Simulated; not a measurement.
# Charge state +1 of O_i (4-fold void) in TiO2 (Pbcn)

How does the lattice of TiO2 (Pbcn) respond to O_i (4-fold void) at charge +1, and which states lie at the filling edge? The model is a cell of 96 host atoms with 1 O put in.

Method: plane-wave PAW DFT, r2SCAN; relaxation and single points of a defect supercell at fixed charge in a uniform background.

### 1. The starting structure

The cell holds 97 atoms: 32 Ti and 65 O. Its edges and angles: a = 9.092 Å, b = 11.028 Å, c = 9.789 Å, α = 90.0°, β = 90.0°, γ = 90.0°. It derives from TiO2 (space group Pbcn). Nearest the centre at fractional (0.312, 0.062, 0.378): O97 at 0.00 Å, O23 at 1.72 Å, O31 at 1.72 Å, O9 at 1.73 Å, Ti52 at 1.73 Å, O12 at 2.29 Å, O30 at 2.38 Å, O10 at 2.44 Å. The cell carries charge +1.

Screening for the image-charge correction: ε∞ = (8.12, 6.56, 7.66), ε0 = (96.87, 32.60, 88.33), computed on the host (DFPT, PBEsol, on the r2SCAN cell), and a cell off the functional's own equilibrium shifts the ionic part.

The cell's shortest repeat is 9.1 Å.

The run is spin-polarised, with the moment locked to 1 μB.

### 2. Relaxing the atoms, r2SCAN

Each atom starts 0.05 Å or so off its site in a random direction. Forces are taken at one point at (¼, ¼, ¼). The cell holds 1 electron fewer than the neutral one, with a uniform background that keeps it neutral on the whole. The electron count is odd, so at least one spin is unpaired; this run locks the moment at 1 μB.

Input file qp1_M1.relax/input.yaml:

```yaml
crystal:
  lattice:
    - [9.09219236, 0.0, 0.0]
    - [0.0, 11.02767219, 0.0]
    - [0.0, 0.0, 9.78926936]
  atoms:
    - { symbol: Ti, position: [0.25, 0.33790918, 0.375] }
    - { symbol: Ti, position: [0.0, 0.41209082, 0.125] }
    - { symbol: Ti, position: [0.25, 0.16209082, 0.125] }
    - { symbol: Ti, position: [0.0, 0.08790918, 0.375] }
    - { symbol: O, position: [0.36443544, 0.30908056, 0.04041664] }
    - { symbol: O, position: [0.11443544, 0.44091944, 0.45958336] }
    - { symbol: O, position: [0.38556456, 0.44091944, 0.29041664] }
    - { symbol: O, position: [0.13556456, 0.30908056, 0.20958336] }
    - { symbol: O, position: [0.36443544, 0.19091944, 0.29041664] }
    - { symbol: O, position: [0.11443544, 0.05908056, 0.20958336] }
    - { symbol: O, position: [0.38556456, 0.05908056, 0.04041664] }
    - { symbol: O, position: [0.13556456, 0.19091944, 0.45958336] }
[... 2 atom lines left out ...]
    - { symbol: Ti, position: [0.25, 0.16209082, 0.625] }
[... 1 atom line left out ...]
    - { symbol: O, position: [0.36443544, 0.30908056, 0.54041664] }
[... 2 atom lines left out ...]
    - { symbol: O, position: [0.13556456, 0.30908056, 0.70958336] }
    - { symbol: O, position: [0.36443544, 0.19091944, 0.79041664] }
    - { symbol: O, position: [0.11443544, 0.05908056, 0.70958336] }
    - { symbol: O, position: [0.38556456, 0.05908056, 0.54041664] }
    - { symbol: O, position: [0.13556456, 0.19091944, 0.95958336] }
    - { symbol: Ti, position: [0.25, 0.83790918, 0.375] }
    - { symbol: Ti, position: [0.0, 0.91209082, 0.125] }
[... 2 atom lines left out ...]
    - { symbol: O, position: [0.36443544, 0.80908056, 0.04041664] }
    - { symbol: O, position: [0.11443544, 0.94091944, 0.45958336] }
    - { symbol: O, position: [0.38556456, 0.94091944, 0.29041664] }
    - { symbol: O, position: [0.13556456, 0.80908056, 0.20958336] }
    - { symbol: O, position: [0.36443544, 0.69091944, 0.29041664] }
[... 2 atom lines left out ...]
    - { symbol: O, position: [0.13556456, 0.69091944, 0.45958336] }
[... 1 atom line left out ...]
    - { symbol: Ti, position: [0.0, 0.91209082, 0.625] }
[... 2 atom lines left out ...]
    - { symbol: O, position: [0.36443544, 0.80908056, 0.54041664] }
    - { symbol: O, position: [0.11443544, 0.94091944, 0.95958336] }
    - { symbol: O, position: [0.38556456, 0.94091944, 0.79041664] }
    - { symbol: O, position: [0.13556456, 0.80908056, 0.70958336] }
[... 7 atom lines left out ...]
    - { symbol: Ti, position: [0.5, 0.08790918, 0.375] }
[... 3 atom lines left out ...]
    - { symbol: O, position: [0.63556456, 0.30908056, 0.20958336] }
    - { symbol: O, position: [0.86443544, 0.19091944, 0.29041664] }
    - { symbol: O, position: [0.61443544, 0.05908056, 0.20958336] }
[... 1 atom line left out ...]
    - { symbol: O, position: [0.63556456, 0.19091944, 0.45958336] }
[... 9 atom lines left out ...]
    - { symbol: O, position: [0.61443544, 0.05908056, 0.70958336] }
    - { symbol: O, position: [0.88556456, 0.05908056, 0.54041664] }
[... 1 atom line left out ...]
    - { symbol: Ti, position: [0.75, 0.83790918, 0.375] }
    - { symbol: Ti, position: [0.5, 0.91209082, 0.125] }
[... 3 atom lines left out ...]
    - { symbol: O, position: [0.61443544, 0.94091944, 0.45958336] }
    - { symbol: O, position: [0.88556456, 0.94091944, 0.29041664] }
    - { symbol: O, position: [0.63556456, 0.80908056, 0.20958336] }
[... 5 atom lines left out ...]
    - { symbol: Ti, position: [0.5, 0.91209082, 0.625] }
[... 10 atom lines left out ...]
    - { symbol: O, position: [0.312369, 0.062218, 0.378465] }
  host:
    repeats: [2, 2, 2]
    atoms:
      - { symbol: Ti, position: [0.5, 0.67581836, 0.75] }
      - { symbol: Ti, position: [0.0, 0.82418164, 0.25] }
      # ... 10 more atoms of the perfect host
total_charge: 1
basis:
  ecutwfc: 500
  xc_grid: 2
hamiltonian:
  xc: r2scan
  pseudopotentials: { kind: paw, paw: { folder: soft_1 } }
kpoints:
  mp_grid: { grid: [1, 1, 1], shift: [0.25, 0.25, 0.25] }
magnetization:
  spin_polarized: true
  initial_magnetization: 1
  spin_locking: { lock_magnetization: hard }
scf:
  occupations: { method: fixed }
  max_iter: 100
output:
  forces: true
  charged_corrections:
    epsilon: [8.12, 6.56, 7.66]
    static_epsilon: [96.87, 32.6, 88.33]
    defect_position: [0.312369, 0.062218, 0.378465]
relax:
  f_tol: 0.02
  max_steps: 80
  random_displacement: { amplitude: 0.05, seed: 7155 }
checkpoint:
  write: "../qp1_M1.relax.run"
  compress: false
  write_wavefunctions: true
  write_every: 100000
```

Launch:

```console
$ dft run input.yaml --threads 10 --pin off --max-ram 37683MiB --backend cuda --events-out ev --progress --plain --runs-dir out
```

Numbers of over 12 decimals in the logs are rounded to 6 here.

The program printed:

```text
[... repeated set-up lines and file paths are left out, and long positions are rounded to six places ...]
Warning: This run holds its total moment fixed (magnetization.spin_locking.lock_magnetization: hard) and mixes its density by anderson or broyden (scf.mixing.algorithm, typed or taken by auto). [...]
Engine: dft, x86_64-unknown-linux-gnu
Pseudopotentials: kind: paw
Pseudopotential: Ti, paw, valence charge 12, recommended cutoff 500 eV (meta_gga), soft_1/Ti.paw
Pseudopotential: O, paw, valence charge 6, recommended cutoff 500 eV (meta_gga), soft_1/O.paw
Functional definition: r2SCAN
  parameter k0 = 0.174
  parameter k1 = 0.065
  parameter a1 = 4.9479
  exchange = r2scan_x(k0 = k0, k1 = k1, a1 = a1)
  correlation = r2scan_c
device memory: the entry about to start is reckoned to put 9.2 GiB on a device that reports 78.6 GiB free
GPU FFT provider: cuFFT
GPU libraries: cuBLAS 13.8.2, cuFFT 12.4.0, cuSOLVER 12.3.4
Crystal: 97 atoms, lattice volume = 981.528 Å³
Basis set: ecut = 500 eV, 24899 PW (Γ), exchange–correlation on 144×162×144 points (8 copies of the dense FFT grid, shifted against one another)
Bands: 484, of which v1, the nominal top of the filled ones, is band 387 counted from 1 (386 counted from 0)
Symmetry: 1 space group operations
k-points: 1
Non-local potential: Ti, projectors of the file, l = 0: 3, l = 1: 2, l = 2: 3, l = 3: 1
Non-local potential: O, projectors of the file, l = 0: 2, l = 1: 2, l = 2: 1
PAW form: soft (Blöchl's): semilocal exchange-correlation on the pseudo side does not see the compensation charge
PAW frozen core: Ti, regenerated for the run's functional (the file was generated under x = pbe(κ = 0.804, μ = 0.219515), c = pbe(β = 0.066725))
PAW frozen core: O, regenerated for the run's functional (the file was generated under x = pbe(κ = 0.804, μ = 0.219515), c = pbe(β = 0.066725))
PAW one-centre angular grid: Ti, 590 points (default); XC on 160 Gauss nodes
PAW one-centre angular grid: O, 302 points (default); XC on 160 Gauss nodes
Initial density: superposition of atomic densities (chi_scale 0.1, normalization cell, long waves kept (reshape's long-wave potential 0.24 eV rms))
Starting moments: Σ|m| = 1 μB on 97 of 97 sites
Initial wavefunctions: pseudopotential atomic-orbital guess
GPU buffer pool allocated for 419904 grid points (all kernels)
GPU transforms: local potential and band sums: pruned to the plane-wave sphere, on 72×81×72
Functional: x = r2scan, c = r2scan; τ floored in thin density (d = 2e-4 eV/Å³)
SCF iter   1: F=—  HF=-117253.120665 eV  |F-HF|=—  |Δ(HF+E_count)|=         —  Δρ=4.66e-2 (↑4.57e-2 ↓4.66e-2)  dr2=1.12e2  dr2_τ=2.91e0  dr2_m=8.44e-2  M=1.000 μB ∫|m|=1.034 μB  β_m=1.20  ethr=3.10e-3  ⟨swp⟩=3.0  Hψ=2644  notcnv=0  defer=158
preconditioner: auto → Resta (q_TF=auto, 2.622 Å⁻¹)  ε∞=7.2  [insulator: Δε(μ)=0.033 eV  Ē_g=10.824 eV  n_scr=286 (ndim 8)  ℏωp=26.9 eV  f_vac=0.000  ε∞_Penn≈7.2]
spin=Collinear: Resta preconditioning applied to the charge; magnetization (m = ρ↑ − ρ↓) channel mixes plain (no charge-response kernel on spin).
SCF iter   2: F=—  HF=-117246.051782 eV  |F-HF|=—  |Δ(HF+E_count)|=    7.07e0  Δρ=2.51e-2 (↑2.51e-2 ↓2.46e-2)  dr2=2.38e1  dr2_τ=4.30e-1  dr2_m=3.70e-1  M=1.000 μB ∫|m|=1.193 μB  β_m=1.20  ethr=3.10e-3  ⟨swp⟩=4.5  Hψ=1599  notcnv=0  defer=177  κ⁻¹=1.0e0(r=1)
SCF iter   3: F=—  HF=-117247.584366 eV  |F-HF|=—  |Δ(HF+E_count)|=    1.53e0  Δρ=1.66e-2 (↑1.66e-2 ↓1.64e-2)  dr2=8.19e0  dr2_τ=1.24e-1  dr2_m=3.87e-2  M=1.000 μB ∫|m|=1.181 μB  β_m=1.20  ethr=3.08e-3  ⟨swp⟩=4.0  Hψ=1569  notcnv=0  defer=183  κ⁻¹=7.7e-2(r=2)
SCF iter   4: F=—  HF=-117248.449670 eV  |F-HF|=—  |Δ(HF+E_count)|=   8.65e-1  Δρ=9.95e-3 (↑9.77e-3 ↓9.95e-3)  dr2=2.74e0  dr2_τ=4.38e-2  dr2_m=1.05e-2  M=1.000 μB ∫|m|=1.217 μB  β_m=1.20  ethr=1.06e-3  ⟨swp⟩=4.0  Hψ=1311  notcnv=0  defer=190  κ⁻¹=1.7e-2(r=3)
SCF iter   5: F=—  HF=-117248.803288 eV  |F-HF|=—  |Δ(HF+E_count)|=   3.54e-1  Δρ=3.39e-3 (↑3.39e-3 ↓3.30e-3)  dr2=3.10e-1  dr2_τ=6.14e-3  dr2_m=4.35e-3  M=1.000 μB ∫|m|=1.206 μB  β_m=1.20  ethr=3.55e-4  ⟨swp⟩=4.5  Hψ=1319  notcnv=0  defer=191  κ⁻¹=3.5e-3(r=4)
SCF iter   6: F=—  HF=-117248.832824 eV  |F-HF|=—  |Δ(HF+E_count)|=   2.95e-2  Δρ=1.87e-3 (↑1.86e-3 ↓1.87e-3)  dr2=8.65e-2  dr2_τ=2.04e-3  dr2_m=4.94e-4  M=1.000 μB ∫|m|=1.178 μB  β_m=1.20  ethr=4.00e-5  ⟨swp⟩=3.0  Hψ=1560  notcnv=0  defer=191  κ⁻¹=7.3e-4(r=5)
SCF iter   7: F=—  HF=-117248.860145 eV  |F-HF|=—  |Δ(HF+E_count)|=   2.73e-2  Δρ=9.46e-4 (↑9.29e-4 ↓9.46e-4)  dr2=2.18e-2  dr2_τ=5.36e-4  dr2_m=1.09e-4  M=1.000 μB ∫|m|=1.177 μB  β_m=1.20  ethr=1.12e-5  ⟨swp⟩=3.0  Hψ=1242  notcnv=0  defer=191  κ⁻¹=1.4e-4(r=6)
SCF iter   8: F=—  HF=-117248.867741 eV  |F-HF|=—  |Δ(HF+E_count)|=   7.60e-3  Δρ=4.65e-4 (↑4.62e-4 ↓4.65e-4)  dr2=5.79e-3  dr2_τ=1.13e-4  dr2_m=1.81e-5  M=1.000 μB ∫|m|=1.178 μB  β_m=1.20  ethr=2.82e-6  ⟨swp⟩=2.0  Hψ=1304  notcnv=0  defer=191  κ⁻¹=3.0e-5(r=7)
SCF iter   9: F=—  HF=-117248.872201 eV  |F-HF|=—  |Δ(HF+E_count)|=   4.46e-3  Δρ=2.17e-4 (↑2.17e-4 ↓2.11e-4)  dr2=1.11e-3  dr2_τ=2.34e-5  dr2_m=9.18e-6  M=1.000 μB ∫|m|=1.178 μB  β_m=1.20  ethr=7.48e-7  ⟨swp⟩=2.0  Hψ=1732  notcnv=0  defer=191  κ⁻¹=6.5e-6(r=8)
SCF iter  10: F=—  HF=-117248.872406 eV  |F-HF|=—  |Δ(HF+E_count)|=   2.05e-4  Δρ=1.17e-4 (↑1.17e-4 ↓1.16e-4)  dr2=3.00e-4  dr2_τ=7.30e-6  dr2_m=1.95e-6  M=1.000 μB ∫|m|=1.178 μB  β_m=1.20  ethr=1.44e-7  ⟨swp⟩=2.0  Hψ=1299  notcnv=0  defer=191  κ⁻¹=1.5e-5(r=8)
SCF iter  11: F=—  HF=-117248.872515 eV  |F-HF|=—  |Δ(HF+E_count)|=   1.09e-4  Δρ=5.48e-5 (↑5.41e-5 ↓5.48e-5)  dr2=5.87e-5  dr2_τ=1.59e-6  dr2_m=5.67e-7  M=1.000 μB ∫|m|=1.179 μB  β_m=1.20  ethr=3.88e-8  ⟨swp⟩=2.0  Hψ=1300  notcnv=0  defer=191  κ⁻¹=6.7e-6(r=8)
SCF iter  12: F=—  HF=-117248.872546 eV  |F-HF|=—  |Δ(HF+E_count)|=   3.10e-5  Δρ=3.28e-5 (↑3.28e-5 ↓2.75e-5)  dr2=1.66e-5  dr2_τ=3.91e-7  dr2_m=6.56e-7  M=1.000 μB ∫|m|=1.179 μB  β_m=1.20  ethr=7.60e-9  ⟨swp⟩=2.0  Hψ=1299  notcnv=0  defer=191  κ⁻¹=3.7e-6(r=8)
SCF iter  13: F=—  HF=-117248.872554 eV  |F-HF|=—  |Δ(HF+E_count)|=   7.87e-6  Δρ=2.31e-5 (↑2.31e-5 ↓1.75e-5)  dr2=7.29e-6  dr2_τ=1.46e-7  dr2_m=4.27e-7  M=1.000 μB ∫|m|=1.180 μB  β_m=1.20  ethr=1.29e-9  ⟨swp⟩=4.0  Hψ=2268  notcnv=0  κ⁻¹=1.1e-5(r=8)
SCF iter  14: F=-117248.872562 eV  HF=-117248.872560 eV  |F-HF|=2.38e-6  |Δ(HF+E_count)|=   5.68e-6  Δρ=1.30e-5 (↑1.30e-5 ↓1.12e-5)  dr2=1.95e-6  dr2_τ=4.45e-8  dr2_m=1.65e-7  M=1.000 μB ∫|m|=1.181 μB  ethr=9.44e-10  ⟨swp⟩=4.0  Hψ=2459  notcnv=0
SCF 1 converged in 14 iterations: F = -117248.872562 eV  dr2 = 1.95e-6
[...]
relax step  17: F+E_penalty+E_count = -117255.03838643 eV  Δ(F+E_penalty+E_count) = -2.048e-2 eV  max|allowed force component| = 9.814e-2 eV/Å  Δτ_max = 0.0744 Å  (8 SCF iters, dr2 threshold 3.73e-5 eV, accepted)
relax step  18: F+E_penalty+E_count = -117255.03687104 eV  Δ(F+E_penalty+E_count) = +1.515e-3 eV  max|allowed force component| = 2.566e-1 eV/Å  Δτ_max = 0.0688 Å  (10 SCF iters, dr2 threshold 6.02e-7 eV, rejected (line search))
relax step  19: F+E_penalty+E_count = -117255.04308599 eV  Δ(F+E_penalty+E_count) = -4.700e-3 eV  max|allowed force component| = 9.143e-2 eV/Å  Δτ_max = 0.0244 Å  (11 SCF iters, accepted)
relax step  20: F+E_penalty+E_count = -117255.04342903 eV  Δ(F+E_penalty+E_count) = -3.430e-4 eV  max|allowed force component| = 1.537e-2 eV/Å  Δτ_max = 0.0039 Å  (7 SCF iters, dr2 threshold 5.22e-7 eV, accepted)
iter 1 solved again at ethr=3.90e-11 eV; its pass at ethr=3.10e-3 eV (dr2=3.02e-7 eV) is discarded
SCF iter   1: F=—  HF=-117255.043429 eV  |F-HF|=—  |Δ(HF+E_count)|=         —  Δρ=4.26e-6 (↑3.76e-6 ↓4.26e-6)  dr2=3.00e-7  dr2_τ=8.37e-9  dr2_m=7.05e-9  M=1.000 μB ∫|m|=1.181 μB  β_m=1.20  ethr=3.90e-11  ⟨swp⟩=1.0  Hψ=2346  notcnv=0  defer=173
SCF iter   2: F=—  HF=-117255.043429 eV  |F-HF|=—  |Δ(HF+E_count)|=   4.86e-8  Δρ=2.93e-6 (↑2.87e-6 ↓2.93e-6)  dr2=1.82e-7  dr2_τ=4.10e-9  dr2_m=2.29e-10  M=1.000 μB ∫|m|=1.181 μB  β_m=1.20  ethr=3.89e-11  ⟨swp⟩=2.0  Hψ=1122  notcnv=0  defer=173  κ⁻¹=1.0e0(r=1)
SCF iter   3: F=-117255.043429 eV  HF=-117255.043429 eV  |F-HF|=1.25e-9  |Δ(HF+E_count)|=   6.47e-8  Δρ=1.08e-6 (↑1.01e-6 ↓1.08e-6)  dr2=4.39e-8  dr2_τ=8.42e-10  dr2_m=4.64e-10  M=1.000 μB ∫|m|=1.181 μB  ethr=1.29e-11  ⟨swp⟩=2.0  Hψ=2677  notcnv=0
SCF 21 converged in 3 iterations: F = -117255.043429 eV  dr2 = 4.39e-8
relax step  21: F+E_penalty+E_count = -117255.04342906 eV  Δ(F+E_penalty+E_count) = -3.446e-8 eV  max|allowed force component| = 1.540e-2 eV/Å  Δτ_max = 0.0000 Å  (3 SCF iters, accepted)
NSCF: frozen V_eff on 1 k-points
the band table was solved once a step of the walk had ended and its energy, with any forces and stress, was formed, with the checks that follow a solve (4438 applications of the Hamiltonian). They found nothing against the state; [...]
iter 1 solved again at ethr=5.71e-12 eV; its pass at ethr=3.10e-3 eV (dr2=4.41e-8 eV) is discarded
SCF iter   1: F=—  HF=-117255.043429 eV  |F-HF|=—  |Δ(HF+E_count)|=         —  Δρ=1.08e-6 (↑1.01e-6 ↓1.08e-6)  dr2=4.38e-8  dr2_τ=8.42e-10  dr2_m=4.64e-10  M=1.000 μB ∫|m|=1.181 μB  β_m=1.20  ethr=5.71e-12  ⟨swp⟩=2.0  Hψ=3459  notcnv=0
SCF iter   2: F=-117255.043429 eV  HF=-117255.043429 eV  |F-HF|=1.08e-9  |Δ(HF+E_count)|=   5.21e-9  Δρ=7.71e-7 (↑7.68e-7 ↓7.71e-7)  dr2=2.78e-8  dr2_τ=3.12e-10  dr2_m=1.86e-11  M=1.000 μB ∫|m|=1.181 μB  ethr=5.67e-12  ⟨swp⟩=3.0  Hψ=2007  notcnv=0
SCF 22 converged in 2 iterations: F = -117255.043429 eV  dr2 = 2.78e-8
NSCF: frozen V_eff on 1 k-points
the band table was solved once a step of the walk had ended and its energy, with any forces and stress, was formed, with the checks that follow a solve (3468 applications of the Hamiltonian). They found nothing against the state; [...]
SCF converged after 2 iterations
Stability not checked: this state was not tested for a lower state beside it, because the mixer in use, unlike msr1, does not test its closes by its own steps (another_mixer; see scf.mixing.algorithm and scf.lower_state_search)
Magnetization: 1.0000 μB (387.0000 up, 386.0000 down)
Absolute magnetization: 1.1833 μB (∫|ρ↑−ρ↓|, with the PAW one-centre terms)
Spin contamination: 0.0069 ħ² per cell (⟨S²⟩ above its minimum at these occupations)
Per-site moments (μB) at R_I (Å): [(-0.00326836, 0.737636), (-6.522343605485155e-5, 0.771344), (-0.00290948, 0.741257), [... 94 left out ...]
Free energy (F): -117255.043429 eV
Harris-Foulkes:  -117255.043429 eV  (|F-HF|=1.08e-9)
Internal energy: -117255.043429 eV  (E = F + TS)
E sigma→0 (E₀):  -117255.043429 eV
Fermi energy:    8.672308 (↑ 8.647930, ↓ 8.672308) eV
--- Per-component energies (eV) ---
  E_band       = -6798.783431
  E_kinetic    = 19963.367543
  E_local      = -49509.375326  (includes V_loc(G=0)·N_el)
  E_nonlocal   = 5141.367308
  E_hartree    = 18603.849500
  E_xc         = -8253.104587
  E_vxc        = -11858.854478  (∫ρ·V_xc dr)
  E_paw        = -44232.197198  (= ΣΔE_a)
  E_vpaw       = -8501.358697  (= ΣTr[D̂ρ^β])
  E_aug_tail   = 0.016925  (compensation charges beyond the density's cutoff)
  E_vtau       = 758.353428  (kinetic-family band-sum trace: ∫τ·v_τ [+ j·A + Jᵃ·Aᵃ] dr)
  E_ewald      = -58958.780816
  E_core_change = -10.186777  (= ΣΔE_core)
  E_smearing   = -0.000000  (= −TS)
  E_closure    = -0.000000  (closes the sum)
  E_deformation_potential = 19.245550  (in the stress; not in F)
  Σ components = -117255.043429   (vs F -117255.043429, Δ=0.00e0)
--- Forces (eV/Å), atoms counted from 1 ---
  atom   1  Ti    -0.00328158     0.00250831     0.00403768
  atom   2  Ti    -0.00162407     0.00539353    -0.00238028
  [... 6 atoms left out ...]
  atom   9  O      0.00326556     0.01090400     0.01095601
  atom  10  O      0.00557261     0.00484385     0.00338382
  [... 1 atom left out ...]
  atom  12  O      0.00976901     0.00339402    -0.00554415
  [... 2 atoms left out ...]
  atom  15  Ti    -0.00170189     0.00273015     0.00899386
  [... 7 atoms left out ...]
  atom  23  O      0.00102946     0.00439791    -0.00846830
  [... 1 atom left out ...]
  atom  25  Ti     0.00006803     0.00138816    -0.00081123
  [... 4 atoms left out ...]
  atom  30  O      0.00241097     0.00385361    -0.00248986
  atom  31  O      0.00124251     0.00847620     0.00226342
  [... 20 atoms left out ...]
  atom  52  Ti     0.00474613    -0.01197963     0.00502707
  [... 44 atoms left out ...]
  atom  97  O      0.00354019    -0.00750886    -0.00316729
  max |Σ_I F_I| component: 5.19e-3 eV/Å
--- Charged-cell corrections in eV (Makov–Payne, q = +1.000 e, ε = [96.870, 32.600, 88.330]) ---
  F (periodic)     = -117255.043429  (uncorrected; the corrections below are reported, never added to it)
  E_corr1          = +0.025420  (monopole, q²α_M/2ε̄L, of the cell on which ε is isotropic)
  F Makov-Payne    = -117255.018009  (F + E_corr1; no measured alignment; for a localised charge, not one spread in a band: unchecked)
  no potential alignment in this run, which stands beside a crystal: run the host's input off dft write-host-input, and read the two finished runs by dft place-levels (neither reads a slab, a wire or a sheet, whose cell leaves a vacuum)
--- Band table (eV) ---
  k-point 0 ↑: bands = ["-49.9301", "-49.9215", "-49.9194", "-49.9014", [... 476 left out ...] "13.7199", "13.7732", "13.8034", "14.2859"]
  k-point 0 ↓: bands = ["-49.9302", "-49.9258", "-49.9253", "-49.9201", [... 476 left out ...] "13.7235", "13.7764", "13.8046", "14.2893"]
--- Relaxed structure (21 steps of the walk, 19 accepted, 0 SCFs on fresh bases) ---
  F+E_penalty+E_count = -117255.04342906 eV   max|allowed force component| = 1.540e-2 eV/Å
  atoms:
    - { symbol: Ti, position: [0.239383, 0.352751, 0.380832] }
    - { symbol: Ti, position: [-0.000239, 0.410434, 0.127410] }
    [... 6 atoms left out ...]
    - { symbol: O, position: [0.418069, 0.232867, 0.331233] }
    - { symbol: O, position: [0.108300, 0.057280, 0.204881] }
    [... 1 atom left out ...]
    - { symbol: O, position: [0.141699, 0.193625, 0.454635] }
    [... 2 atoms left out ...]
    - { symbol: Ti, position: [0.251037, 0.162278, 0.624565] }
    [... 7 atoms left out ...]
    - { symbol: O, position: [0.388216, 0.058678, 0.541140] }
    [... 1 atom left out ...]
    - { symbol: Ti, position: [0.251877, 0.833013, 0.375815] }
    [... 4 atoms left out ...]
    - { symbol: O, position: [0.116452, 0.941654, 0.457554] }
    - { symbol: O, position: [0.393577, 0.926161, 0.293036] }
    [... 20 atoms left out ...]
    - { symbol: Ti, position: [0.519143, 0.069112, 0.384410] }
    [... 44 atoms left out ...]
    - { symbol: O, position: [0.354270, 0.138051, 0.276455] }
```

It took 38 s on 1 × NVIDIA H100 80GB HBM3 with 10 threads of AMD EPYC 7R13 (Zen 3), shared host; peak memory 3 GiB.

(Part 1 of 2 ends here.)

[Logs are printed without paths, hosts, clocks, repeated set-up lines and the standing remarks that a program may print on its own settings, such as how far it seeks lower states.]

[Hosts, paths, dates, database ids (printed as entryN), source tags and the programs' standing remarks are cut or masked in the printed files.]

[A defect's name tells the site on which it was built; relaxed atoms can leave that site.]

[For some hosts the program warned that the k-mesh of the response run may be too coarse for force constants and the static dielectric constant; such warnings are not shown here.]
